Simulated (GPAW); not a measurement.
**GdS: which magnetic order is lowest**

Wanted: the moments of GdS and the energy of each order that was tried.

Calculated with GPAW 26.7.0; PBE with U = 6 eV on Gd f; plane waves with GPAW's PAW setups, scalar-relativistic.

This is a report of a sequence of runs, with most program output left out.

**1. Set-up**

The structure is cubic, space group Fm-3m (No. 225). The conventional cell has a = 5.591 Å, b = 5.591 Å, c = 5.591 Å, α = 90.00°, β = 90.00°, γ = 90.00°. Nearest to Gd lie 6 S at 2.80 Å. Nearest to S lie 6 Gd at 2.80 Å. Farther neighbours and most contacts between anions are not listed.

As a file:

```cif
data_structure
_symmetry_space_group_name_H-M 'P 1'
_symmetry_Int_Tables_number 1
_cell_length_a 3.9536
_cell_length_b 3.9536
_cell_length_c 3.9536
_cell_angle_alpha 60.000
_cell_angle_beta 60.000
_cell_angle_gamma 60.000
_cell_volume 43.70
loop_
_atom_site_label
_atom_site_type_symbol
_atom_site_fract_x
_atom_site_fract_y
_atom_site_fract_z
_atom_site_occupancy
Gd1 Gd 0.00000 0.00000 0.00000 1
S2 S 0.50000 0.50000 0.50000 1
```

The cell comes from a database of computed structures and need not be the stable phase.

**2. Order 1, typed as ferro +**

The parallel start comes first: it fits the smallest cell, keeps the most symmetry and shows whether parallel moments form. A Hubbard U of customary size acts on the open shell; it was not fitted to this crystal.

Contents of order1.py:

```python
import json
import numpy as np
from ase import Atoms
from ase.parallel import paropen, parprint
from gpaw import GPAW

atoms = Atoms(['Gd', 'S'],
    cell=[[0.0, 2.7955984, 2.7955984],
         [2.7955984, 0.0, 2.7955984],
         [2.7955984, 2.7955984, 0.0]],
    scaled_positions=[[0.0, 0.0, 0.0],
         [0.5, 0.5, 0.5]],
    pbc=True,
    magmoms=[7.0, 0.0])
atoms.calc = GPAW(mode={'name': 'pw', 'ecut': 700},
    xc='PBE',
    kpts={'size': (8, 8, 8), 'gamma': True},
    occupations={'name': 'fermi-dirac', 'width': 0.05},
    convergence={'density': 1e-05, 'energy': 1e-05},
    maxiter=200,
    setups={'Gd': ':f,6.0'},
    symmetry={'tolerance': 1e-4},
    txt='order1.txt')
e = atoms.get_potential_energy(force_consistent=True)
res = {'free_energy': e, 'energy_sigma0': atoms.get_potential_energy(), 'fermi_energy': atoms.calc.get_fermi_level()}
res['moments'] = atoms.get_magnetic_moments().tolist()
res['total'] = atoms.get_magnetic_moment()
parprint('site moments (muB):', np.round(res['moments'], 3))
parprint(f"total moment: {res['total']:.3f} muB")
parprint(f'free energy: {e:.6f} eV')
atoms.calc.write('order1.gpw')
with paropen('results.json', 'w') as f:
    json.dump(res, f)
```

The run is started by

```bash
$ OMP_NUM_THREADS=1 mpirun -n 4 gpaw python order1.py > order1.log
```

The job ended after 17 s (4 MPI ranks of Intel Xeon 6975P-C (Granite Rapids), shared host; peak memory 0.88 GiB).

This step gave:

- magnetization: 7.212 μB
- final state: ferromagnetic
- largest moment: 6.985 μB

After 13 cycles the largest moment stands at 6.98 μB.

**3. Order 2, typed as antiferro q=(0,0,1/2) +-**

An opposed order shows whether the pairs that it reverses prefer unlike signs.

This order needs a doubled cell of 4 atoms. Its mesh is chosen so that both cells sample the same points.

order2.py is the script of step 2 with these lines changed:

```diff
@@ -6,13 +6,15 @@
 
-atoms = Atoms(['Gd', 'S'],
+atoms = Atoms(['Gd', 'Gd', 'S', 'S'],
     cell=[[0.0, 2.7955984, 2.7955984],
          [2.7955984, 0.0, 2.7955984],
-         [2.7955984, 2.7955984, 0.0]],
+         [5.59119679, 5.59119679, 0.0]],
     scaled_positions=[[0.0, 0.0, 0.0],
-         [0.5, 0.5, 0.5]],
+         [0.0, 0.0, 0.5],
+         [0.5, 0.5, 0.25],
+         [0.5, 0.5, 0.75]],
     pbc=True,
-    magmoms=[7.0, 0.0])
+    magmoms=[7.0, -7.0, 0.0, 0.0])
 atoms.calc = GPAW(mode={'name': 'pw', 'ecut': 700},
     xc='PBE',
-    kpts={'size': (8, 8, 8), 'gamma': True},
+    kpts={'size': (8, 8, 4), 'gamma': True},
     occupations={'name': 'fermi-dirac', 'width': 0.05},
@@ -22,3 +24,3 @@
     symmetry={'tolerance': 1e-4},
-    txt='order1.txt')
+    txt='order2.txt')
 e = atoms.get_potential_energy(force_consistent=True)
@@ -30,3 +32,3 @@
 parprint(f'free energy: {e:.6f} eV')
-atoms.calc.write('order1.gpw')
+atoms.calc.write('order2.gpw')
 with paropen('results.json', 'w') as f:
```

The run is started by

```bash
$ OMP_NUM_THREADS=1 mpirun -n 4 gpaw python order2.py > order2.log
```

Wall time 93 s (4 MPI ranks); peak memory 1.4 GiB; 6.2 min of CPU time.

Spin moment in the augmentation sphere by atom:

| atom | spin moment in the augmentation sphere (μB) |
| --- | --- |
| Gd1 | 7.00 |
| Gd2 | -7.00 |
| S3 | 0.00 |
| S4 | 0.00 |

Read from the output:

```
magnetization : 0 μB
final state   : antiferromagnetic
```

It lies 23.2 meV a seeded atom under the first start, and its largest moment is 7.00 μB against 6.98 μB.

**4. Start 3: antiferro q=(0,1/2,1/2) +-**

Another pattern of signs weighs the neighbour shells otherwise.

This order needs a doubled cell of 4 atoms. Its mesh is chosen so that both cells sample the same points.

order3.py is the script of step 3 with these lines changed:

```diff
@@ -8,8 +8,8 @@
     cell=[[0.0, 2.7955984, 2.7955984],
-         [2.7955984, 0.0, 2.7955984],
-         [5.59119679, 5.59119679, 0.0]],
+         [5.59119679, 0.0, 5.59119679],
+         [5.59119679, 2.7955984, 2.7955984]],
     scaled_positions=[[0.0, 0.0, 0.0],
-         [0.0, 0.0, 0.5],
-         [0.5, 0.5, 0.25],
-         [0.5, 0.5, 0.75]],
+         [0.0, 0.5, 0.0],
+         [0.5, 0.0, 0.5],
+         [0.5, 0.5, 0.5]],
     pbc=True,
@@ -18,3 +18,3 @@
     xc='PBE',
-    kpts={'size': (8, 8, 4), 'gamma': True},
+    kpts={'size': (8, 4, 8), 'gamma': True},
     occupations={'name': 'fermi-dirac', 'width': 0.05},
@@ -24,3 +24,3 @@
     symmetry={'tolerance': 1e-4},
-    txt='order2.txt')
+    txt='order3.txt')
 e = atoms.get_potential_energy(force_consistent=True)
@@ -32,3 +32,3 @@
 parprint(f'free energy: {e:.6f} eV')
-atoms.calc.write('order2.gpw')
+atoms.calc.write('order3.gpw')
 with paropen('results.json', 'w') as f:
```

The run is started by

```bash
$ OMP_NUM_THREADS=1 mpirun -n 4 gpaw python order3.py > order3.log
```

It took 4.2 min on 4 MPI ranks; peak memory 2.4 GiB.

The program warns that the cell vectors are strongly skewed. A reduced cell would be the safer input.

Spin moment in the augmentation sphere by atom:

| atom | spin moment in the augmentation sphere (μB) |
| --- | --- |
| Gd1 | 6.97 |
| Gd2 | -6.97 |
| S3 | 0.01 |
| S4 | -0.01 |

Read from the output:

```yaml
magnetization: 0 μB
final_state: antiferromagnetic
```

It lies 4.21 meV a seeded atom under the first start, and its largest moment is 6.97 μB against 6.98 μB.

**5. Start 4: no spin polarisation**

This run holds no moments, which gives a state to set the others against.

Contents of nospin.py:

```python
import json
import numpy as np
from ase import Atoms
from ase.parallel import paropen, parprint
from gpaw import GPAW

atoms = Atoms(['Gd', 'S'],
    cell=[[0.0, 2.7955984, 2.7955984],
         [2.7955984, 0.0, 2.7955984],
         [2.7955984, 2.7955984, 0.0]],
    scaled_positions=[[0.0, 0.0, 0.0],
         [0.5, 0.5, 0.5]],
    pbc=True)
atoms.calc = GPAW(mode={'name': 'pw', 'ecut': 700},
    xc='PBE',
    kpts={'size': (8, 8, 8), 'gamma': True},
    occupations={'name': 'fermi-dirac', 'width': 0.05},
    convergence={'density': 1e-05, 'energy': 1e-05},
    maxiter=200,
    setups={'Gd': ':f,6.0'},
    symmetry={'tolerance': 1e-4},
    txt='nospin.txt')
e = atoms.get_potential_energy(force_consistent=True)
res = {'free_energy': e, 'energy_sigma0': atoms.get_potential_energy(), 'fermi_energy': atoms.calc.get_fermi_level()}
parprint(f'free energy: {e:.6f} eV')
atoms.calc.write('nospin.gpw')
with paropen('results.json', 'w') as f:
    json.dump(res, f)
```

The run is started by

```bash
$ OMP_NUM_THREADS=1 mpirun -n 4 gpaw python nospin.py > nospin.log
```

It took 9.6 s on 4 MPI ranks; peak memory 0.82 GiB; 37 s of CPU time.

This step gave:

```yaml
final_state: non-magnetic (no spin polarisation)
```

It lies 10837 meV a seeded atom over the first start.

**6. Ranking**

These are free energies at a smearing of 0.05 eV, so its entropy term is in the differences. They are divided by the number of seeded atoms, so that cells of unlike size compare. Wavevectors q in the names are fractions of the reciprocal vectors of the first run's cell.

Orders:

| start | final state | typed order kept | energy over the lowest (meV a seeded atom) | largest site moment (μB) | net moment (μB a primitive cell) | mesh matched | CPU time (s) |
| --- | --- | --- | --- | --- | --- | --- | --- |
| ferro + | ferromagnetic | yes | 23.17 | 6.985 | 7.212 | yes | 68.19 |
| antiferro q=(0,0,1/2) +- | antiferromagnetic | yes | 0 | 7.001 | 0 | yes | 370.3 |
| antiferro q=(0,1/2,1/2) +- | antiferromagnetic | yes | 18.96 | 6.973 | 0 | yes | 1005 |
| no spin polarisation | non-magnetic | - | 10860 | 0 | 0 | yes | 36.82 |

**7. Summary of results**

```
lowest state found                      : antiferromagnetic (typed antiferro q=(0,0,1/2) +-)
largest site moment                     : 7.00 μB
next state                              : antiferromagnetic, 19.0 meV a seeded atom higher
run without spin seeds, over the lowest : 10860 meV a seeded atom
```

What this shows: The lowest state found is antiferromagnetic, reached from the start antiferro q=(0,0,1/2) +-, with moments up to 7.00 μB. The next state costs 19 meV a seeded atom. Under a U a spinless open shell is left with part-filled orbitals, which the U penalises, so its energy is no clean measure of what the moments gain. This is the lowest of 4 finished starts, no proof of the ground state. The f shell is half filled, so the spin-only picture is fair.

[Logs and program files are shortened in this print: banners, set-up blocks, solver, clock and traceback lines can be left out without a mark of their own.]

[Logs are printed without paths, hosts, clocks, repeated set-up lines and the standing remarks that a program may print on its own settings, such as how far it seeks lower states.]

[Hosts, paths, dates, database ids (printed as entryN), source tags and the programs' standing remarks are cut or masked in the printed files.]

[Where a cell is said to come from a database of computed structures, the database is the Materials Project.]
